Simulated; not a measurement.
# GdSi2Rh2: parallel and opposed starts

Does GdSi2Rh2 prefer parallel or opposed moments?

Method: PBE with U = 6 eV on Gd f; plane-wave spin-polarised DFT, collinear, default PAW files, self-consistent single point.

In doubt: couplings from runs with rigid moments are approximate, which bears on exchange couplings and what follows from them.

## 1. Set-up

The structure is tetragonal, space group I4/mmm (No. 139). The conventional cell has a = 4.054 Å, b = 4.054 Å, c = 10.013 Å, α = 90.00°, β = 90.00°, γ = 90.00°. Nearest to Gd lie 10 Si at 3.12 to 3.77 Å and 8 Rh at 3.22 Å. Nearest to Si lie 4 Rh at 2.39 Å and 1 Si at 2.47 Å and 5 Gd at 3.12 to 3.77 Å. Rh has 4 Si at 2.39 Å and 4 Rh at 2.87 Å and 4 Gd at 3.22 Å nearest. Farther neighbours are not listed.

## 2. Order 1, typed as ferro +

The density is converged from the given moments; the state reached depends on that start.

All moments start parallel, the simplest order.

input.yaml

```yaml
crystal:
  lattice:
    - [-2.02712119, 2.02712119, 5.00636848]
    - [2.02712119, -2.02712119, 5.00636848]
    - [2.02712119, 2.02712119, -5.00636848]
  atoms:
    - { symbol: Gd, position: [0.0, 0.0, 0.0], spin: 7.0 }
    - { symbol: Si, position: [0.62313372, 0.62313372, 0.0] }
    - { symbol: Si, position: [0.37686628, 0.37686628, 0.0] }
    - { symbol: Rh, position: [0.75, 0.25, 0.5] }
    - { symbol: Rh, position: [0.25, 0.75, 0.5] }
magnetization:
  spin_polarized: true
kpoints:
  mp_grid: { grid: [14, 14, 14] }
hamiltonian:
  xc: pbe
  hubbard: { sites: [{ species: Gd, l: f, u_eff: 6.0 }] }
scf:
  occupations: { method: fermi_dirac, width: 0.05 }
checkpoint:
  write: ground.run
  compress: false
  write_wavefunctions: false
  write_every: 100000
```

The run is started by

```console
dft run input.yaml --threads 4 --pin off --max-ram 8192MiB --backend cpu --events-out ev --progress --plain --runs-dir out
```

Numbers of over 12 decimals in the logs are rounded to 6 here.

What it wrote:

```text
basis.fft_grid_basis auto: the FFT boxes are laid along the combinations [[1, 0, 1], [0, 1, 1], [0, 0, 1]] of the cell's own vectors, 4.054, 4.054 and 5.769 Å long. The dense box has 30×30×40 points. Along the cell's own vectors, as sized, it would have 40×40×40, 1.78 times as many. Of the 16 symmetry operations that the crystal satisfies within crystal.symmetry.tolerance (time reversal apart; of a slab, those that k [...]
Gd: projections on atomic orbitals take those of the free atom [Kr 4d10] 4f7 5s2 5p6 5d1 6s2, of charge +0.00 (hamiltonian.pseudopotentials.projection_atoms); the dataset's partial waves leave at most 2.5e-4 of an orbital's norm unspanned inside its sphere
Si: projections on atomic orbitals take those of the free atom [Ne] 3s2 3p2, of charge +0.00 (hamiltonian.pseudopotentials.projection_atoms); the dataset's partial waves leave at most 6.1e-8 of an orbital's norm unspanned inside its sphere
Rh: projections on atomic orbitals take those of the free atom [Ar 3d10] 4s2 4p6 4d8 5s1, of charge +0.00 (hamiltonian.pseudopotentials.projection_atoms); the dataset's partial waves leave at most 8.9e-6 of an orbital's norm unspanned inside its sphere
Engine: dft, aarch64-unknown-linux-gnu
Pseudopotentials: kind: paw
Pseudopotential: Gd, paw, valence charge 18, recommended cutoff 420 eV (normal), Gd.paw
Pseudopotential: Si, paw, valence charge 4, recommended cutoff 420 eV (normal), Si.paw
Pseudopotential: Rh, paw, valence charge 17, recommended cutoff 420 eV (normal), Rh.paw
Functional definition: PBE
  parameter kappa = 0.804
  parameter beta = 0.066725
  exchange = pbe_x(kappa = kappa, mu = beta*pi^2/3)
  correlation = pbe_c(beta = beta)
Crystal: 5 atoms, lattice volume = 82.289 Å³
Basis set: ecut = 420 eV, 1629 PW (Γ), FFT grids on a1+a3, a2+a3, a3
Bands: 41, of which v1, the nominal top of the filled ones, is band 30 counted from 1 (29 counted from 0)
Symmetry: 16 space group operations
Space group: I4/mmm (ITA 139), of the structure as read, at distance tolerance 4.3e-5 Å
Magnetic group: BNS 139.531 (UNI 1191), of the structure as read, at distance tolerance 4.3e-5 Å
k-points: 244 of 2744
Non-local potential: Gd, projectors of the file, l = 0: 3, l = 1: 2, l = 2: 2, l = 3: 3
Non-local potential: Si, projectors of the file, l = 0: 2, l = 1: 2, l = 2: 2
Non-local potential: Rh, projectors of the file, l = 0: 3, l = 1: 2, l = 2: 2, l = 3: 1
PAW form: soft (Blöchl's): semilocal exchange-correlation on the pseudo side does not see the compensation charge
PAW one-centre angular grid: Gd, 590 points (default); XC on 64 Gauss nodes
PAW one-centre angular grid: Si, 110 points (default); XC on 64 Gauss nodes
PAW one-centre angular grid: Rh, 590 points (default); XC on 64 Gauss nodes
Initial density: superposition of atomic densities (chi_scale 0.1, normalization cell, long waves kept (reshape's long-wave potential 0.00 eV rms))
Starting moments: Σ|m| = 7 μB on 1 of 5 sites
Initial wavefunctions: pseudopotential atomic-orbital guess
Functional: x = pbe(κ = 0.804, μ = 0.219515), c = pbe(β = 0.066725)
SCF iter   1: F=—  HF=-23420.444404 eV  |F-HF|=—  |Δ(HF+E_count)|=         —  Δρ=9.17e-2 (↑9.14e-2 ↓9.17e-2)  dr2=4.46e1  dr2_m=2.00e-1  M=7.064 μB ∫|m|=7.163 μB  β_m=0.30  ethr=3.10e-3  ⟨swp⟩=6.5  Hψ=77900  notcnv=0  defer=1
Mixer restart at iter 1: flushing history
preconditioner: auto → Kerker (q_TF=auto, 2.588 Å⁻¹)  [metal: Δε(μ)=0.001 eV  Ē_g=9.699 eV  σ=0.050 eV  W_gap=0.00  n_scr=32 (ndim 8)  ℏωp=26.5 eV  f_vac=0.000  D(μ)=3.46/eV (n_scr^D=32)]
spin=Collinear: Kerker preconditioning applied to the charge; magnetization (m = ρ↑ − ρ↓) channel mixes plain (no charge-response kernel on spin).
SCF iter   2: F=—  HF=-23414.697506 eV  |F-HF|=—  |Δ(HF+E_count)|=    5.75e0  Δρ=3.66e-2 (↑3.03e-2 ↓3.66e-2)  dr2=4.00e0  dr2_m=1.79e-1  M=7.120 μB ∫|m|=7.181 μB  β_m=0.36  ethr=3.10e-3  ⟨swp⟩=3.1  Hψ=46219  notcnv=0  defer=675
SCF iter   3: F=—  HF=-23414.511063 eV  |F-HF|=—  |Δ(HF+E_count)|=   1.86e-1  Δρ=1.98e-2 (↑1.20e-2 ↓1.98e-2)  dr2=2.30e-1  dr2_m=1.05e-1  M=7.189 μB ∫|m|=7.238 μB  β_m=0.68  ethr=3.10e-3  ⟨swp⟩=2.8  Hψ=37173  notcnv=0  defer=623
SCF iter   4: F=—  HF=-23415.030490 eV  |F-HF|=—  |Δ(HF+E_count)|=   5.19e-1  Δρ=5.41e-3 (↑5.41e-3 ↓4.05e-3)  dr2=7.69e-2  dr2_m=5.25e-4  M=7.228 μB ∫|m|=7.283 μB  β_m=0.59  ethr=3.83e-4  ⟨swp⟩=2.9  Hψ=41992  notcnv=0  defer=628
SCF iter   5: F=—  HF=-23414.996973 eV  |F-HF|=—  |Δ(HF+E_count)|=   3.35e-2  Δρ=1.86e-3 (↑1.86e-3 ↓1.63e-3)  dr2=1.30e-2  dr2_m=2.98e-5  M=7.235 μB ∫|m|=7.294 μB  β_m=0.80  ethr=1.28e-4  ⟨swp⟩=3.4  Hψ=41164  notcnv=0  defer=621
SCF iter   6: F=—  HF=-23414.993135 eV  |F-HF|=—  |Δ(HF+E_count)|=   3.84e-3  Δρ=5.31e-4 (↑5.31e-4 ↓5.10e-4)  dr2=1.55e-3  dr2_m=5.63e-6  M=7.236 μB ∫|m|=7.298 μB  β_m=0.85  ethr=2.17e-5  ⟨swp⟩=2.5  Hψ=34322  notcnv=0  defer=621
SCF iter   7: F=—  HF=-23414.992841 eV  |F-HF|=—  |Δ(HF+E_count)|=   2.94e-4  Δρ=1.77e-4 (↑1.43e-4 ↓1.77e-4)  dr2=1.04e-4  dr2_m=1.00e-6  M=7.238 μB ∫|m|=7.300 μB  β_m=0.92  ethr=2.59e-6  ⟨swp⟩=2.0  Hψ=31717  notcnv=0  defer=621
SCF iter   8: F=—  HF=-23414.992845 eV  |F-HF|=—  |Δ(HF+E_count)|=   3.59e-6  Δρ=4.39e-5 (↑4.39e-5 ↓4.15e-5)  dr2=7.17e-6  dr2_m=1.44e-8  M=7.239 μB ∫|m|=7.301 μB  β_m=0.96  ethr=1.74e-7  ⟨swp⟩=2.0  Hψ=30691  notcnv=0  defer=621
SCF iter   9: F=—  HF=-23414.992844 eV  |F-HF|=—  |Δ(HF+E_count)|=   2.41e-7  Δρ=2.01e-5 (↑2.01e-5 ↓1.99e-5)  dr2=2.72e-6  dr2_m=2.16e-9  M=7.239 μB ∫|m|=7.301 μB  β_m=0.98  ethr=1.20e-8  ⟨swp⟩=2.0  Hψ=30261  notcnv=0  defer=621
SCF iter  10: F=—  HF=-23414.992844 eV  |F-HF|=—  |Δ(HF+E_count)|=   3.58e-7  Δρ=8.06e-6 (↑7.66e-6 ↓8.06e-6)  dr2=1.39e-7  dr2_m=4.84e-9  M=7.239 μB ∫|m|=7.301 μB  β_m=0.99  ethr=4.54e-9  ⟨swp⟩=2.0  Hψ=30181  notcnv=0  defer=621
SCF iter  11: F=-23414.992844 eV  HF=-23414.992844 eV  |F-HF|=5.02e-9  |Δ(HF+E_count)|=   2.32e-8  Δρ=1.13e-6 (↑1.10e-6 ↓1.13e-6)  dr2=8.80e-9  dr2_m=2.56e-11  M=7.239 μB ∫|m|=7.301 μB  ethr=1.67e-10  ⟨swp⟩=1.7  Hψ=53863  notcnv=0
SCF 1 converged in 11 iterations: F = -23414.992844 eV  dr2 = 8.80e-9
  greatest PAW one-centre occupation: 1.000 electrons in one spin orbital (limit 2), on the Rh atom at site 4 (counted from 0), in its partial waves of l = 0
SCF converged after 11 iterations
Magnetization: 7.2389 μB (33.6194 up, 26.3806 down)
Absolute magnetization: 7.3008 μB (∫|ρ↑−ρ↓|, with the PAW one-centre terms)
Spin contamination: 0.0244 ħ² per cell (⟨S²⟩ above its minimum at these occupations)
Per-site moments (μB) at R_I (Å): [(7.093560, 1.287271), (-0.00466126, 0.986800), (-0.00466126, 0.986800), (0.00680646, 0.986800), (0.00680646, 0.986800)]
Free energy (F): -23414.992844 eV
Harris-Foulkes:  -23414.992844 eV  (|F-HF|=5.02e-9)
Internal energy: -23414.975156 eV  (E = F + TS)
E sigma→0 (E₀):  -23414.984000 eV
Entropy (-TS):   -0.017688 eV (-3.538 meV/atom)
Fermi energy:    16.157849 eV
--- Per-component energies (eV) ---
  E_band       = -292.346063
  E_kinetic    = 1643.889728
  E_local      = -6483.563958  (includes V_loc(G=0)·N_el)
  E_nonlocal   = 1042.416163
  E_hartree    = 2543.686085
  E_xc         = -794.558353
  E_vxc        = -913.032344  (∫ρ·V_xc dr)
  E_hubbard    = 0.081765  (on-site DFT+U / exact-exchange correction)
  E_vhub       = -20.893645  (the Hubbard potential's part of the band-sum identity)
  E_paw        = -14646.664794  (= ΣΔE_a)
  E_vpaw       = -648.539290  (= ΣTr[D̂ρ^β])
  E_aug_tail   = 0.001818  (compensation charges beyond the density's cutoff)
  E_ewald      = -6720.263611
  E_smearing   = -0.017688  (= −TS)
  E_closure    = 0.000000  (closes the sum)
  Σ components = -23414.992844   (vs F -23414.992844, Δ=0.00e0)
Occupation matrices written to <dir>
```

It took 30 s on 4 threads of Arm Neoverse V2, shared host; peak memory 1.6 GiB; 1.9 min of CPU time.

Site moment by atom:

```tsv
atom	site moment (μB)
Gd1	7.09
Si2	0.00
Si3	0.00
Rh4	0.01
Rh5	0.01
```

The run ends ferromagnetic, with moments up to 7.09 μB.

## 3. Order 2, typed as antiferro q=(0,0,1/2) +−

Wavevectors q are in fractions of the reciprocal vectors of the first cell as typed.

Now an order with opposed moments, at the same cutoff and smearing.

This order needs a doubled cell of 10 atoms.

input.yaml, the sections that differ from step 2:

```yaml
crystal:
  lattice:
    - [-2.02712119, 2.02712119, 5.00636848]
    - [2.02712119, -2.02712119, 5.00636848]
    - [4.05424238, 4.05424238, -10.01273696]
  atoms:
    - { symbol: Gd, position: [0.0, 0.0, 0.0], spin: 7.0 }
    - { symbol: Gd, position: [0.0, 0.0, 0.5], spin: -7.0 }
    - { symbol: Si, position: [0.62313372, 0.62313372, 0.0] }
    - { symbol: Si, position: [0.62313372, 0.62313372, 0.5] }
    - { symbol: Si, position: [0.37686628, 0.37686628, 0.0] }
    - { symbol: Si, position: [0.37686628, 0.37686628, 0.5] }
    - { symbol: Rh, position: [0.75, 0.25, 0.25] }
    - { symbol: Rh, position: [0.75, 0.25, 0.75] }
    - { symbol: Rh, position: [0.25, 0.75, 0.25] }
    - { symbol: Rh, position: [0.25, 0.75, 0.75] }
kpoints:
  mp_grid: { grid: [14, 14, 7] }
output:
  write_density: true
  write_potential: true
  elf: true
  volumetric_format: npy
# magnetization, hamiltonian, scf, checkpoint: as in step 2
```

What it wrote:

```text
[...]
Crystal: 10 atoms, lattice volume = 164.578 Å³
Basis set: ecut = 420 eV, 3243 PW (Γ), FFT grids on a1−a2, a2, a1+a2+a3
Bands: 81, of which v1, the nominal top of the filled ones, is band 60 counted from 1 (59 counted from 0)
Symmetry: 8 space group operations
[...]
k-points: 228 of 1372
[...]
Starting moments: Σ|m| = 14 μB on 2 of 10 sites
Starting magnetic order: antiferromagnet; a translation exchanges its spin sublattices: spin-degenerate at every k-point
[...]
SCF iter   1: F=—  HF=-46840.914186 eV  |F-HF|=—  |Δ(HF+E_count)|=         —  Δρ=9.16e-2 (↑9.16e-2 ↓9.16e-2)  dr2=8.92e1  dr2_m=4.07e-1  M=0.000 μB ∫|m|=14.482 μB  β_m=0.30  ethr=3.10e-3  ⟨swp⟩=5.9  Hψ=71181  notcnv=0  defer=319
[...]
SCF iter  11: F=-46829.999862 eV  HF=-46829.999862 eV  |F-HF|=1.57e-8  |Δ(HF+E_count)|=   4.35e-8  Δρ=1.24e-6 (↑1.24e-6 ↓1.24e-6)  dr2=2.42e-8  dr2_m=3.24e-11  M=0.000 μB ∫|m|=14.759 μB  ethr=8.33e-11  ⟨swp⟩=10.8  Hψ=86911  notcnv=0
SCF 1 converged in 11 iterations: F = -46829.999862 eV  dr2 = 2.42e-8
[...]
SCF converged after 11 iterations
Magnetization: 0.0000 μB (60.0000 up, 60.0000 down)
Absolute magnetization: 14.7572 μB (∫|ρ↑−ρ↓|, with the PAW one-centre terms)
[...]
Per-site moments (μB) at R_I (Å): [(7.111471, 1.287271), (-7.111471, 1.287271), (-0.000320897, 0.986800), (0.000320897, 0.986800), (-0.000320897, 0.986800), (0.000320897, 0.986800), (5.017638336403851e-16, 0.986800), (-5.243778961051233e-16, 0.986800), (-5.348168128651465e-16, 0.986800), (5.816001597689532e-16, 0.986800)]
Free energy (F): -46829.999862 eV
[...]
Internal energy: -46829.966131 eV  (E = F + TS)
E sigma→0 (E₀):  -46829.982996 eV
Entropy (-TS):   -0.033731 eV (-3.373 meV/atom)
Fermi energy:    16.164234 eV
[...]
--- Band table (eV; the first three rows and the last of 456) ---
  k-point 0 ↑: bands = [... 56 lower, 14.7025, 14.8419, 15.2457, 15.2800, 15.5858, 16.1253, 16.6899, 16.9173, ... 17 higher]
  k-point 1 ↑: bands = [... 56 lower, 14.7412, 14.8927, 14.9116, 15.2837, 15.5535, 16.3413, 16.7186, 16.9153, ... 17 higher]
  k-point 2 ↑: bands = [... 56 lower, 14.4875, 14.6691, 15.1473, 15.3184, 15.4861, 16.5854, 16.6051, 16.8322, ... 17 higher]
  k-point 227 ↓: bands = [... 56 lower, 14.2972, 16.2201, 16.6395, 16.6924, 16.7598, 17.0701, 17.6844, 17.9880, ... 17 higher]
Occupation matrices written to <dir>
```

Run time: 93 s. Hardware: 4 threads; peak memory 4.4 GiB.

Site moment by atom:

```tsv
atom	site moment (μB)
Gd1	7.11
Gd2	-7.11
Si3	0.00
Si4	0.00
Si5	0.00
Si6	0.00
Rh7	0.00
Rh8	0.00
Rh9	0.00
Rh10	0.00
```

The run ends antiferromagnetic, with moments up to 7.11 μB, 1.42 meV an atom below the first run in free energy.

## 4. Order 3, typed as antiferro q=(1/2,1/2,1/2) +−

The density is converged from the given moments; the state reached depends on that start.

The cell is doubled to 10 atoms to hold this order.

This run holds the same structure in another cell (a 5.769 → 11.538 Å, b 5.769 → 10.013 Å, c 11.538 → 4.054 Å, α 138.9 → 90.0°, β 138.9 → 69.4°, γ 59.6 → 29.8°).

input.yaml, the sections that differ from step 3:

```yaml
crystal:
  lattice:
    - [-4.05424238, 4.05424238, 10.01273696]
    - [0.0, 0.0, 10.01273696]
    - [0.0, 4.05424238, 0.0]
  atoms:
    - { symbol: Gd, position: [0.0, 0.0, 0.0], spin: 7.0 }
    - { symbol: Gd, position: [0.5, 0.0, 0.0], spin: -7.0 }
    - { symbol: Si, position: [0.0, 0.62313372, 0.0] }
    - { symbol: Si, position: [0.5, 0.62313372, 0.0] }
    - { symbol: Si, position: [0.0, 0.37686628, 0.0] }
    - { symbol: Si, position: [0.5, 0.37686628, 0.0] }
    - { symbol: Rh, position: [0.0, 0.25, 0.5] }
    - { symbol: Rh, position: [0.5, 0.25, 0.5] }
    - { symbol: Rh, position: [0.5, 0.75, 0.5] }
    - { symbol: Rh, position: [0.0, 0.75, 0.5] }
kpoints:
  mp_grid: { grid: [7, 14, 14] }
# magnetization, hamiltonian, scf, checkpoint: as in step 3
# output: removed
```

What it wrote:

```text
[...]
Crystal: 10 atoms, lattice volume = 164.578 Å³
Basis set: ecut = 420 eV, 3249 PW (Γ), FFT grids on a1−a2−a3, a2, a3
Bands: 81, of which v1, the nominal top of the filled ones, is band 60 counted from 1 (59 counted from 0)
[... 1 set-up line left out ...]
[...]
k-points: 144 of 1372
[...]
Starting moments: Σ|m| = 14 μB on 2 of 10 sites
[...]
Free energy (F): -46830.010387 eV
[...]
Internal energy: -46829.978404 eV  (E = F + TS)
E sigma→0 (E₀):  -46829.994396 eV
Entropy (-TS):   -0.031983 eV (-3.198 meV/atom)
Fermi energy:    16.151274 eV
[...]
Occupation matrices written to <dir>
[key lines of the parts left out:]
SCF converged after 11 iterations
Magnetization: 0.0000 μB (60.0000 up, 60.0000 down)
```

Elapsed: 54 s, on 4 threads; peak memory 3 GiB; 3.5 min of CPU time.

Site moment by atom:

```tsv
atom	site moment (μB)
Gd1	7.12
Gd2	-7.12
Si3	0.00
Si4	0.00
Si5	0.00
Si6	0.00
Rh7	0.00
Rh8	0.00
Rh9	0.00
Rh10	0.00
```

The run ends antiferromagnetic, with moments up to 7.12 μB, 2.47 meV an atom below the first run in free energy.

## 5. Order 4, typed as antiferro q=(0,1/2,0) +−

The cell is doubled to 10 atoms to hold this order.

This run holds the same structure in another cell (a 11.538 → 5.769 Å, b 10.013 → 11.538 Å, c 4.054 → 5.769 Å, α 90.0 → 138.9°, β 69.4 → 138.9°, γ 29.8 → 59.6°).

input.yaml, the sections that differ from step 4:

```yaml
crystal:
  lattice:
    - [-2.02712119, 2.02712119, 5.00636848]
    - [4.05424238, -4.05424238, 10.01273696]
    - [2.02712119, 2.02712119, -5.00636848]
  atoms:
    - { symbol: Gd, position: [0.0, 0.0, 0.0], spin: 7.0 }
    - { symbol: Gd, position: [0.0, 0.5, 0.0], spin: -7.0 }
    - { symbol: Si, position: [0.62313372, 0.31156686, 0.0] }
    - { symbol: Si, position: [0.62313372, 0.81156686, 0.0] }
    - { symbol: Si, position: [0.37686628, 0.18843314, 0.0] }
    - { symbol: Si, position: [0.37686628, 0.68843314, 0.0] }
    - { symbol: Rh, position: [0.75, 0.125, 0.5] }
    - { symbol: Rh, position: [0.75, 0.625, 0.5] }
    - { symbol: Rh, position: [0.25, 0.375, 0.5] }
    - { symbol: Rh, position: [0.25, 0.875, 0.5] }
kpoints:
  mp_grid: { grid: [14, 7, 14] }
# magnetization, hamiltonian, scf, checkpoint: as in step 4
```

What it wrote:

```text
[...]
Crystal: 10 atoms, lattice volume = 164.578 Å³
Basis set: ecut = 420 eV, 3227 PW (Γ), FFT grids on a1+a3, a2+2a3, a3
Bands: 81, of which v1, the nominal top of the filled ones, is band 60 counted from 1 (59 counted from 0)
Symmetry: 4 space group operations
[...]
k-points: 372 of 1372
[...]
Starting moments: Σ|m| = 14 μB on 2 of 10 sites
[...]
Free energy (F): -46829.981984 eV
[...]
Internal energy: -46829.941936 eV  (E = F + TS)
E sigma→0 (E₀):  -46829.961960 eV
Entropy (-TS):   -0.040048 eV (-4.005 meV/atom)
Fermi energy:    16.143867 eV
[...]
Occupation matrices written to <dir>
[key lines of the parts left out:]
SCF converged after 11 iterations
Magnetization: 0.0000 μB (60.0000 up, 60.0000 down)
```

Run time: 2.2 min. Hardware: 4 threads; peak memory 6 GiB; 8.8 min of CPU time.

The run ends antiferromagnetic, with moments up to 7.08 μB, 0.370 meV an atom above the first run in free energy.

## 6. Ranking

Lowest of the starts tried; no proof of the ground state. Ranking, by row:

```tsv
typed order	final state	order kept	energy over the lowest (meV an atom)	energy (meV a magnetic atom)	largest moment (μB)	net moment (μB a cell)	atoms
antiferro q=(1/2,1/2,1/2) +-	antiferromagnetic	yes	0	0	7.123	0	10
antiferro q=(0,0,1/2) +-	antiferromagnetic	yes	1.053	5.263	7.111	0	10
ferro +	ferromagnetic	yes	2.47	12.35	7.094	7.239	5
antiferro q=(0,1/2,0) +-	antiferromagnetic	yes	2.84	14.2	7.084	0	10
```

## 7. Check by the couplings

Couplings from a run on the lowest state (rigid moments), for some of the shells:

```tsv
pair	distance (Å)	mean J (meV)	range within the shell (meV)
Gd–Gd	4.05	-0.144	0
Gd–Gd	5.73	0.649	0
Gd–Gd	5.77	-0.463	0
Gd–Gd	8.11	0.188	0
Gd–Gd	8.13	-0.0399	0
Gd–Gd	9.07	0.00901	0
Gd–Gd	9.95	0.00803	0
Gd–Gd	10.01	0.0399	0
```

With E = −Σ J e·e over ordered pairs, summed pair by pair out to 11.48 Å, the orders cost (meV a magnetic atom):

```tsv
typed order	self-consistent	from the couplings
antiferro q=(1/2,1/2,1/2) +-	0.0	0.0
antiferro q=(0,0,1/2) +-	5.3	3.1
ferro +	12.3	8.3
antiferro q=(0,1/2,0) +-	14.2	9.0
```

## 8. What came out

- lowest state found: antiferromagnetic (typed antiferro q=(1/2,1/2,1/2) +−)
- largest site moment in that state: 7.12 μB
- net moment a cell in that state: 0 μB
- next state: antiferromagnetic, 5.26 meV a magnetic atom higher

In words: Of the runs that finished, the antiferromagnetic state from the start «antiferro q=(1/2,1/2,1/2) +−» lies lowest, with moments up to 7.12 μB, 5.3 meV a magnetic atom below the next, another antiferromagnetic state. The moments on Gd change by no more than 1 % between the orders, so they keep their size. The couplings rank the orders as the self-consistent runs do; the largest miss is 5.23 meV, on an order at 14.2 meV.

What this leaves open: Only free energies at a smearing of 0.05 eV are compared; with states at the Fermi level the differences shift at zero width. Only the starts of this study were tried, which is no proof of the ground state: further patterns and wavevectors are not in the ranking. The cell is a computed entry of a database, at its computed volume; whether it is the phase that this substance takes at low temperature was not checked, so the results belong to this structure alone. The 4f shell is half filled, so it carries no orbital moment to first order.

[Logs and program files are shortened in this print: banners, set-up blocks, solver, clock and traceback lines can be left out without a mark of their own.]

[Logs are printed without paths, hosts, clocks, repeated set-up lines and the standing remarks that a program may print on its own settings, such as how far it seeks lower states.]

[Hosts, paths, dates, database ids (printed as entryN), source tags and the programs' standing remarks are cut or masked in the printed files.]

[Where a cell is said to come from a database of computed structures, the database is the Materials Project.]
